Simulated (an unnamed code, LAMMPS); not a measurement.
**A frame of liquid (Rb,Na,Cs)Cl from 1400 K, run at 300 K (88 atoms) in motion**

Aim: follow a frame of liquid (Rb,Na,Cs)Cl from 1400 K, run at 300 K (88 atoms) for a short time with forces from DFT, then look at structure and electrons in the last frame.

Method: Kohn-Sham DFT, PBE, PAW (set soft_2), plane waves, in the unnamed code.

### 1. The starting structure

The cell holds 88 atoms: 7 Rb, 25 Na, 12 Cs and 44 Cl. Cell: a = 15.339 Å, b = 15.339 Å, c = 15.339 Å, α = 90.0°, β = 90.0°, γ = 90.0°. 88 atoms (7 Rb, 25 Na, 12 Cs, 44 Cl) placed at random at 1.99 g/cm³, melted at 1800 K for 10 ps at fixed volume with the Lennard-Jones and Coulomb ion parameters for SPC/E (Joung and Cheatham, J. Phys. Chem. B 112, 9020 (2008)), full charges. Snapshot at the end of a hold of 20 ps at 1400 K and fixed volume.

Limits known from the start: The starting topology of bonds comes from the classical model, and needn't be the one that DFT or experiment would give. The cell was made at 1400 K but the dynamics is set to 300 K: the trajectory isn't one at 1400 K. The ion parameters were fitted for water, not for melts, so the starting structure of this cell may lie well off the real melt's. Sampling is at Γ alone, for a cell whose shortest periodic width is 15 Å. No spin–orbit coupling is included, so levels derived from the heavy atoms are approximate.

### 2. The classical run that made the cell

A classical potential supplies the starting structure, since it reaches far longer times than DFT.

This step: classical MD, Lennard-Jones and Coulomb ion parameters for SPC/E (Joung and Cheatham, J. Phys. Chem. B 112, 9020 (2008)), full charges (LAMMPS 22 Jul 2025 - Update 4).

Contents of in.lmp:

```
# melt-quench of Rb7Na25Cs12Cl44
units metal
atom_style charge
boundary p p p
region box block 0 15.3395 0 15.3395 0 15.3395
create_box 4 box
mass 1 85.4678   # Rb
mass 2 22.9898   # Na
mass 3 132.9055   # Cs
mass 4 35.4500   # Cl
create_atoms 1 random 7 434710 NULL overlap 2.2 maxtry 2000
create_atoms 2 random 25 434717 NULL overlap 2.2 maxtry 2000
create_atoms 3 random 12 434724 NULL overlap 2.2 maxtry 2000
create_atoms 4 random 44 434731 NULL overlap 2.2 maxtry 2000
pair_style lj/cut/coul/long 9.0
pair_modify mix arithmetic tail yes
pair_coeff 1 1 0.019302 3.0950   # Rb
pair_coeff 2 2 0.015292 2.1595   # Na
pair_coeff 3 3 0.003897 3.6010   # Cs
pair_coeff 4 4 0.000554 4.8305   # Cl
set type 1 charge 1
set type 2 charge 1
set type 3 charge 1
set type 4 charge -1
kspace_style pppm 1.0e-4
neigh_modify delay 0 every 1 check yes
thermo_style custom step time temp pe press density
thermo_modify norm yes
timestep 0.002
thermo 100
min_style cg
minimize 1e-4 1e-4 200 2000
reset_timestep 0
velocity all create 1800 434711 mom yes dist gaussian
# [... 14 lines left out ...]
compute msd all msd com yes
thermo 2500
fix md all nvt temp 1400 1400 0.2
run 10000 post no
print "== T1400: mean square displacement over the hold $(c_msd[4]:%.2f) A^2"
unfix md
uncompute msd
write_dump all custom T1400.dump id type xs ys zs modify sort id
```

Launch:

```
lmp -in in.lmp -log none -nocite
```

Numbers of over 12 decimals in the logs are rounded to 6 here.

Log:

```text
LAMMPS (22 Jul 2025 - Update 4)
Created orthogonal box = (0 0 0) to (15.3395 15.3395 15.3395)
Created 7 atoms
Created 25 atoms
Created 12 atoms
Created 44 atoms
PPPM initialization ...
  G vector (1/distance) = 0.3048284
  grid = 10 10 10
  estimated relative force accuracy = 7.9153262e-05
   Step          Time           Temp          PotEng         Press         Density
         0   0              0              2.3828743      525036.83      1.9909995
       100   0.2            0             -3.6720654     -4812.728       1.9909995
       102   0.204          0             -3.6728064     -4894.9871      1.9909995
Minimization stats:
  Stopping criterion = energy tolerance
  Energy initial, next-to-last, final =
      2.38287430460136  -3.67245193365942  -3.67280637912538
  Force two-norm initial, final = 429.34387 0.47227779
  Iterations, force evaluations = 102 122
   Step          Time           Temp          PotEng         Press         Density
         0   0              1800          -3.6728064      1095.2207      1.9909995
       500   1              1679.9508     -3.4404693      14668.513      1.9909995
      1000   2              1810.8256     -3.4333489      6648.5244      1.9909995
   Step          Time           Temp          PotEng         Press         Density
      1000   2              1810.8256     -3.4333489      6648.5244      1.9909995
      1666   3.332          1893.4108     -3.4411971      12844.257      1.9909995
      2499   4.998          1777.5839     -3.4637605      7697.0859      1.9909995
      3332   6.664          1696.8548     -3.4547476      7513.989       1.9909995
      4165   8.33           1655.8857     -3.4354046      9114.4981      1.9909995
      4998   9.996          2094.6017     -3.4234886      8395.1087      1.9909995
[... 2 lines left out ...]
   Step          Time           Temp          PotEng         Press         Density
[... 5 lines left out ...]
   Step          Time           Temp          PotEng         Press         Density
[... 2 lines left out ...]
     12500   25             1364.3718     -3.4791215      8870.6475      1.9909995
     15000   30             1350.1866     -3.4885891      7504.59        1.9909995
     17500   35             1297.6347     -3.5310855      50.090923      1.9909995
     18500   37             1609.7805     -3.5033425      5374.2763      1.9909995
== T1400: mean square displacement over the hold 80.39 A^2
```

### 3. Dynamics started at 300 K

A Langevin thermostat couples each atom to a heat bath, at the price of damped dynamics. The time step is 2.0 fs.

Contents of input.yaml:

```yaml
crystal:
  lattice:
    - [15.3395, 0.0, 0.0]
    - [0.0, 15.3395, 0.0]
    - [0.0, 0.0, 15.3395]
  atoms:
    - { symbol: Rb, position: [0.83462, 0.12071, 0.50048] }
    - { symbol: Rb, position: [0.56486, 0.75206, 0.32539] }
    - { symbol: Rb, position: [0.37254, 0.50068, 0.74698] }
    - { symbol: Rb, position: [0.68756, 0.77404, 0.90238] }
    - { symbol: Rb, position: [0.95914, 0.4443, 0.51973] }
    - { symbol: Rb, position: [0.64629, 0.57861, 0.19405] }
    - { symbol: Rb, position: [0.01468, 0.82558, 0.3988] }
    - { symbol: Na, position: [0.22566, 0.4931, 0.02762] }
    - { symbol: Na, position: [0.87644, 0.16605, 0.79824] }
    - { symbol: Na, position: [0.4258, 0.31636, 0.57432] }
    - { symbol: Na, position: [0.36846, 0.09894, 0.37308] }
    - { symbol: Na, position: [0.13301, 0.03534, 0.57628] }
    - { symbol: Na, position: [0.59847, 0.04644, 0.90855] }
    - { symbol: Na, position: [0.82661, 0.38247, 0.25106] }
    - { symbol: Na, position: [0.09679, 0.54459, 0.27195] }
    - { symbol: Na, position: [0.81279, 0.67813, 0.39336] }
    - { symbol: Na, position: [0.74878, 0.42732, 0.95357] }
    - { symbol: Na, position: [0.34563, 0.589, 0.36557] }
    - { symbol: Na, position: [0.3613, 0.09994, 0.68294] }
    - { symbol: Na, position: [0.55056, 0.25444, 0.83623] }
    - { symbol: Na, position: [0.49425, 0.30263, 0.08818] }
    - { symbol: Na, position: [0.2634, 0.35106, 0.27064] }
    - { symbol: Na, position: [0.93921, 0.65176, 0.09282] }
    - { symbol: Na, position: [0.75312, 0.94042, 0.30845] }
    - { symbol: Na, position: [0.60249, 0.21726, 0.30625] }
    - { symbol: Na, position: [0.89394, 0.86648, 0.6445] }
    - { symbol: Na, position: [0.53979, 0.40614, 0.39178] }
    - { symbol: Na, position: [0.29005, 0.83605, 0.43588] }
    - { symbol: Na, position: [0.92774, 0.59991, 0.82553] }
    - { symbol: Na, position: [0.97866, 0.31023, 0.01392] }
    - { symbol: Na, position: [0.70221, 0.42187, 0.54781] }
    - { symbol: Na, position: [0.02526, 0.9808, 0.13095] }
    - { symbol: Cs, position: [0.21871, 0.13122, 0.9617] }
    - { symbol: Cs, position: [0.11847, 0.68426, 0.61919] }
    - { symbol: Cs, position: [0.62599, 0.63494, 0.62] }
    - { symbol: Cs, position: [0.11018, 0.16182, 0.25626] }
    - { symbol: Cs, position: [0.12289, 0.81895, 0.84919] }
    - { symbol: Cs, position: [0.4859, 0.93323, 0.18565] }
    - { symbol: Cs, position: [0.08559, 0.35355, 0.81079] }
    - { symbol: Cs, position: [0.25575, 0.74857, 0.08487] }
    - { symbol: Cs, position: [0.64931, 0.98303, 0.57666] }
    - { symbol: Cs, position: [0.38815, 0.82736, 0.6723] }
    - { symbol: Cs, position: [0.73249, 0.14261, 0.06836] }
    - { symbol: Cs, position: [0.10538, 0.30025, 0.51559] }
    - { symbol: Cl, position: [0.52191, 0.24173, 0.4645] }
    - { symbol: Cl, position: [0.96373, 0.12277, 0.00585] }
    - { symbol: Cl, position: [0.17242, 0.66612, 0.39906] }
    - { symbol: Cl, position: [0.65085, 0.55412, 0.4064] }
    - { symbol: Cl, position: [0.00514, 0.1379, 0.44633] }
    - { symbol: Cl, position: [0.14835, 0.14974, 0.70234] }
    - { symbol: Cl, position: [0.48857, 0.1533, 0.99882] }
    - { symbol: Cl, position: [0.62911, 0.92094, 0.03636] }
    - { symbol: Cl, position: [0.55264, 0.44538, 0.96542] }
    - { symbol: Cl, position: [0.88771, 0.37416, 0.84168] }
    - { symbol: Cl, position: [0.28403, 0.68535, 0.77896] }
    - { symbol: Cl, position: [0.46477, 0.73139, 0.1677] }
    - { symbol: Cl, position: [0.21395, 0.87583, 0.60621] }
    - { symbol: Cl, position: [0.92635, 0.67098, 0.51277] }
    - { symbol: Cl, position: [0.81633, 0.3213, 0.41968] }
    - { symbol: Cl, position: [0.52233, 0.46235, 0.60565] }
    - { symbol: Cl, position: [0.16074, 0.31736, 0.05014] }
    - { symbol: Cl, position: [0.11509, 0.47825, 0.65627] }
    - { symbol: Cl, position: [0.76672, 0.78193, 0.2428] }
    - { symbol: Cl, position: [0.20759, 0.95949, 0.07373] }
    - { symbol: Cl, position: [0.81349, 0.34347, 0.0779] }
    - { symbol: Cl, position: [0.07056, 0.75733, 0.03405] }
    - { symbol: Cl, position: [0.25238, 0.54063, 0.19344] }
    - { symbol: Cl, position: [0.28998, 0.07931, 0.51927] }
    - { symbol: Cl, position: [0.81813, 0.041, 0.67052] }
    - { symbol: Cl, position: [0.79671, 0.53089, 0.67595] }
    - { symbol: Cl, position: [0.51311, 0.10124, 0.77028] }
    - { symbol: Cl, position: [0.08053, 0.35288, 0.31899] }
    - { symbol: Cl, position: [0.95153, 0.94765, 0.27233] }
    - { symbol: Cl, position: [0.58159, 0.81581, 0.71571] }
    - { symbol: Cl, position: [0.77808, 0.60565, 0.94928] }
    - { symbol: Cl, position: [0.9327, 0.76772, 0.79894] }
    - { symbol: Cl, position: [0.87448, 0.55182, 0.25918] }
    - { symbol: Cl, position: [0.58543, 0.96084, 0.37842] }
    - { symbol: Cl, position: [0.57964, 0.36784, 0.22453] }
    - { symbol: Cl, position: [0.0566, 0.51658, 0.9378] }
    - { symbol: Cl, position: [0.3827, 0.23078, 0.24989] }
    - { symbol: Cl, position: [0.71868, 0.1708, 0.8837] }
    - { symbol: Cl, position: [0.30457, 0.38688, 0.47442] }
    - { symbol: Cl, position: [0.35837, 0.31444, 0.74315] }
    - { symbol: Cl, position: [0.42121, 0.71731, 0.46619] }
    - { symbol: Cl, position: [0.79656, 0.86163, 0.47895] }
    - { symbol: Cl, position: [0.31371, 0.93171, 0.29203] }
    - { symbol: Cl, position: [0.72414, 0.10811, 0.25747] }
kpoints:
  mp_grid: { grid: [1, 1, 1] }
hamiltonian:
  xc: pbe
scf:
  occupations: { method: gaussian, width: 0.025 }
output:
  forces: true
md:
  timestep: 2.0
  n_steps: 54
  ensemble: nvt_langevin
  temperature: 300
  initial_velocities: maxwell_boltzmann
  seed: 701
```

Launch:

```
dft run input.yaml --threads 4 --pin off --max-ram 8192MiB --backend cpu --events-out ev --progress --plain --runs-dir out
```

Log:

```text
Warning: md: disabling space-group detection — thermal motion breaks the input geometry's symmetry, so no spatial operation reduces the k-mesh or symmetrises the density; time reversal is kept, so that k and −k are solved as one point where they differ and the mesh holds both, and exact exchange and, on two spinor components, a DFT+U term hold to it where the run has them: [...]
Engine: dft, aarch64-unknown-linux-gnu
Pseudopotentials: kind: paw
Pseudopotential: Rb, paw, valence charge 9, recommended cutoff 420 eV (normal), Rb.paw
Pseudopotential: Na, paw, valence charge 9, recommended cutoff 420 eV (normal), Na.paw
Pseudopotential: Cs, paw, valence charge 9, recommended cutoff 420 eV (normal), Cs.paw
Pseudopotential: Cl, paw, valence charge 7, recommended cutoff 420 eV (normal), Cl.paw
[... 5 lines on functional and potentials left out ...]
Crystal: 88 atoms, lattice volume = 3609.388 Å³
Basis set: ecut = 420 eV, 70655 PW (Γ), exchange–correlation on 216×216×216 points (8 copies of the dense FFT grid, shifted against one another)
Bands: 440, of which v1, the nominal top of the filled ones, is band 352 counted from 1 (351 counted from 0)
Symmetry: 1 space group operations
k-points: 1
[... 9 lines on functional and potentials left out ...]
Initial density: superposition of atomic densities (neutral atoms: chi_scale 0, normalization atom), corrected by the library's trained network
Initial wavefunctions: pseudopotential atomic-orbital guess
Functional: x = pbe(κ = 0.804, μ = 0.219515), c = pbe(β = 0.066725)
SCF iter   1: F=—  HF=-175723.048487 eV  |F-HF|=—  |Δ(HF+E_count)|=         —  Δρ=8.75e-4  dr2=9.06e-2  ethr=1.77e-3  ⟨swp⟩=8.0  Hψ=1826  notcnv=0  defer=67
preconditioner: auto → Resta (q_TF=auto, 2.078 Å⁻¹)  ε∞=2.5  [insulator: Δε(μ)=2.965 eV  Ē_g=10.815 eV  σ=0.025 eV  W_gap=1.00  n_scr=514 (ndim 8)  ℏωp=13.3 eV  f_vac=0.271  D(μ)=0.00/eV (n_scr^D=0)  ε∞_Penn≈2.5]
SCF iter   2: F=—  HF=-175722.990294 eV  |F-HF|=—  |Δ(HF+E_count)|=   5.82e-2  Δρ=4.07e-4  dr2=2.03e-2  ethr=1.29e-5  ⟨swp⟩=2.0  Hψ=789  notcnv=0  defer=82
SCF iter   3: F=—  HF=-175722.990543 eV  |F-HF|=—  |Δ(HF+E_count)|=   2.49e-4  Δρ=1.71e-4  dr2=3.06e-3  ethr=2.88e-6  ⟨swp⟩=2.0  Hψ=632  notcnv=0  defer=82
SCF iter   4: F=—  HF=-175722.990950 eV  |F-HF|=—  |Δ(HF+E_count)|=   4.07e-4  Δρ=6.13e-5  dr2=2.57e-4  ethr=4.34e-7  ⟨swp⟩=2.0  Hψ=700  notcnv=0  defer=82
SCF iter   5: F=—  HF=-175722.991084 eV  |F-HF|=—  |Δ(HF+E_count)|=   1.34e-4  Δρ=1.84e-5  dr2=2.28e-5  ethr=3.65e-8  ⟨swp⟩=2.0  Hψ=696  notcnv=0  defer=82
SCF iter   6: F=—  HF=-175722.994449 eV  |F-HF|=—  |Δ(HF+E_count)|=   3.37e-3  Δρ=5.05e-6  dr2=1.32e-6  ethr=3.24e-9  ⟨swp⟩=2.0  Hψ=790  notcnv=0  defer=82
SCF iter   7: F=—  HF=-175722.994451 eV  |F-HF|=—  |Δ(HF+E_count)|=   1.11e-6  Δρ=1.47e-6  dr2=1.42e-7  ethr=1.87e-10  ⟨swp⟩=2.0  Hψ=694  notcnv=0  defer=82
SCF iter   8: F=-175722.994451 eV  HF=-175722.994451 eV  |F-HF|=1.48e-9  |Δ(HF+E_count)|=   9.29e-8  Δρ=5.56e-7  dr2=1.53e-8  ethr=1.25e-11  ⟨swp⟩=4.0  Hψ=1380  notcnv=0
SCF 1 converged in 8 iterations: F = -175722.994451 eV  dr2 = 1.53e-8
  greatest PAW one-centre occupation: 0.999 electrons in one spin orbital (limit 2), on the Na atom at site 9 (counted from 0), in its partial waves of l = 0
md step     0: t =     0.00 fs  T =   296.6 K  F+E_penalty+E_count = -175722.99445068 eV  E_kin = 3.373686 eV  (8 SCF iters)
[... from here on, the SCF cycles and remarks between the steps are left out ...]
md step     1: t =     2.00 fs  T =   305.6 K  F+E_penalty+E_count = -175723.02470908 eV  E_kin = 3.475889 eV  (6 SCF iters)
md step     2: t =     4.00 fs  T =   298.4 K  F+E_penalty+E_count = -175723.08009729 eV  E_kin = 3.393729 eV  (6 SCF iters)
md step     3: t =     6.00 fs  T =   303.0 K  F+E_penalty+E_count = -175723.16376400 eV  E_kin = 3.446086 eV  (6 SCF iters)
md step     4: t =     8.00 fs  T =   316.2 K  F+E_penalty+E_count = -175723.26308639 eV  E_kin = 3.596746 eV  (6 SCF iters)
md step     5: t =    10.00 fs  T =   324.2 K  F+E_penalty+E_count = -175723.37730174 eV  E_kin = 3.687632 eV  (4 SCF iters)
md step     6: t =    12.00 fs  T =   355.4 K  F+E_penalty+E_count = -175723.51056425 eV  E_kin = 4.043091 eV  (5 SCF iters)
md step     7: t =    14.00 fs  T =   367.5 K  F+E_penalty+E_count = -175723.65625628 eV  E_kin = 4.180381 eV  (4 SCF iters)
md step     8: t =    16.00 fs  T =   391.3 K  F+E_penalty+E_count = -175723.81128147 eV  E_kin = 4.451275 eV  (5 SCF iters)
md step     9: t =    18.00 fs  T =   394.9 K  F+E_penalty+E_count = -175723.96761141 eV  E_kin = 4.491961 eV  (4 SCF iters)
md step    10: t =    20.00 fs  T =   406.7 K  F+E_penalty+E_count = -175724.12833220 eV  E_kin = 4.626161 eV  (6 SCF iters)
md step    11: t =    22.00 fs  T =   410.2 K  F+E_penalty+E_count = -175724.29364025 eV  E_kin = 4.665535 eV  (5 SCF iters)
md step    12: t =    24.00 fs  T =   410.3 K  F+E_penalty+E_count = -175724.45319729 eV  E_kin = 4.667037 eV  (4 SCF iters)
md step    13: t =    26.00 fs  T =   412.4 K  F+E_penalty+E_count = -175724.60612003 eV  E_kin = 4.690851 eV  (4 SCF iters)
md step    14: t =    28.00 fs  T =   409.5 K  F+E_penalty+E_count = -175724.74958253 eV  E_kin = 4.657818 eV  (5 SCF iters)
md step    15: t =    30.00 fs  T =   429.3 K  F+E_penalty+E_count = -175724.88407602 eV  E_kin = 4.883195 eV  (4 SCF iters)
md step    16: t =    32.00 fs  T =   437.2 K  F+E_penalty+E_count = -175725.01533489 eV  E_kin = 4.973612 eV  (4 SCF iters)
md step    17: t =    34.00 fs  T =   438.8 K  F+E_penalty+E_count = -175725.14162483 eV  E_kin = 4.991261 eV  (4 SCF iters)
md step    18: t =    36.00 fs  T =   438.8 K  F+E_penalty+E_count = -175725.25869127 eV  E_kin = 4.991361 eV  (4 SCF iters)
md step    19: t =    38.00 fs  T =   459.5 K  F+E_penalty+E_count = -175725.36843571 eV  E_kin = 5.227082 eV  (4 SCF iters)
md step    20: t =    40.00 fs  T =   468.3 K  F+E_penalty+E_count = -175725.47403479 eV  E_kin = 5.326907 eV  (6 SCF iters)
md step    21: t =    42.00 fs  T =   465.8 K  F+E_penalty+E_count = -175725.57736886 eV  E_kin = 5.298709 eV  (5 SCF iters)
md step    22: t =    44.00 fs  T =   486.6 K  F+E_penalty+E_count = -175725.68291486 eV  E_kin = 5.535462 eV  (5 SCF iters)
md step    23: t =    46.00 fs  T =   493.9 K  F+E_penalty+E_count = -175725.79839197 eV  E_kin = 5.618447 eV  (4 SCF iters)
[...]
md step    47: t =    94.00 fs  T =   500.3 K  F+E_penalty+E_count = -175728.23603797 eV  E_kin = 5.690487 eV  (4 SCF iters)
md step    48: t =    96.00 fs  T =   490.8 K  F+E_penalty+E_count = -175728.25567676 eV  E_kin = 5.583039 eV  (4 SCF iters)
md step    49: t =    98.00 fs  T =   486.9 K  F+E_penalty+E_count = -175728.27840754 eV  E_kin = 5.538811 eV  (5 SCF iters)
md step    50: t =   100.00 fs  T =   479.4 K  F+E_penalty+E_count = -175728.30291492 eV  E_kin = 5.452618 eV  (6 SCF iters)
md step    51: t =   102.00 fs  T =   467.2 K  F+E_penalty+E_count = -175728.33017597 eV  E_kin = 5.314418 eV  (4 SCF iters)
md step    52: t =   104.00 fs  T =   466.9 K  F+E_penalty+E_count = -175728.35991544 eV  E_kin = 5.310734 eV  (4 SCF iters)
md step    53: t =   106.00 fs  T =   471.0 K  F+E_penalty+E_count = -175728.39306711 eV  E_kin = 5.357216 eV  (4 SCF iters)
md step    54: t =   108.00 fs  T =   474.7 K  F+E_penalty+E_count = -175728.42619483 eV  E_kin = 5.400075 eV  (6 SCF iters)
SCF converged after 6 iterations
Free energy (F): -175728.426195 eV
Harris-Foulkes:  -175728.426195 eV  (|F-HF|=2.79e-8)
Internal energy: -175728.426195 eV  (E = F + TS)
E sigma→0 (E₀):  -175728.426195 eV
Fermi energy:    1.713573 eV
--- Per-component energies (eV) ---
  E_band       = -8965.960837
  E_kinetic    = 13174.685811
  E_local      = -67061.876021  (includes V_loc(G=0)·N_el)
  E_nonlocal   = 5700.100332
  E_hartree    = 24857.811047
  E_xc         = -8719.333387
  E_vxc        = -9127.598419  (∫ρ·V_xc dr)
  E_paw        = -114715.477013  (= ΣΔE_a)
  E_vpaw       = -1366.902413  (= ΣTr[D̂ρ^β])
  E_aug_tail   = 0.003138  (compensation charges beyond the density's cutoff)
  E_ewald      = -28964.340101
  E_smearing   = -0.000000  (= −TS)
  E_closure    = 0.000000  (closes the sum)
  Σ components = -175728.426195   (vs F -175728.426195, Δ=0.00e0)
--- Forces (eV/Å), atoms counted from 1 ---
  atom   1  Rb     0.31432206     0.03857591    -0.30297326
  atom   2  Rb    -0.47184052    -0.41174708     0.16074704
  atom   3  Rb     0.11254938    -0.25136897    -0.16474718
  atom   4  Rb     0.24227677    -0.04132771     0.09288011
  atom   5  Rb     0.68210495     0.38729874    -0.08791181
  atom   6  Rb    -0.09955405    -0.24132640    -0.13788198
  atom   7  Rb     0.02588192     0.37949431    -0.18253779
  atom   8  Na    -0.25784865    -0.18105370     0.16539625
  atom   9  Na    -0.22613539    -0.02444178     0.25368287
  atom  10  Na     0.16139670     0.17969248    -0.27489834
  atom  11  Na    -0.05964911     0.04355946     0.29734144
  atom  12  Na     0.16840256    -0.41925625     0.15848038
  atom  13  Na     0.16822490    -0.56572354     0.78223777
  atom  14  Na    -0.04768930     0.18272869     0.42524698
[...]
atom  87  Cl    -0.10147873    -0.29820591    -0.28665306
  atom  88  Cl    -0.13056014     0.12318670    -0.03950382
  max |Σ_I F_I| component: 5.54e-5 eV/Å
--- MD trajectory: 54 steps, t = 0.0 → 108.0 fs ---
  final state: T = 474.7 K   F+E_penalty+E_count = -175728.42619483 eV   E_kin = 5.400075 eV
```

The job ended after 23 min (4 threads of Arm Neoverse V1, shared host; peak memory 4.7 GiB; 1.5 h of CPU time).

The program notes that it switched symmetry off.

(Part 1 of 3 ends here.)

[Logs are printed without paths, hosts, clocks, repeated set-up lines and the standing remarks that a program may print on its own settings, such as how far it seeks lower states.]

[Hosts, paths, dates, database ids (printed as entryN), source tags and the programs' standing remarks are cut or masked in the printed files.]
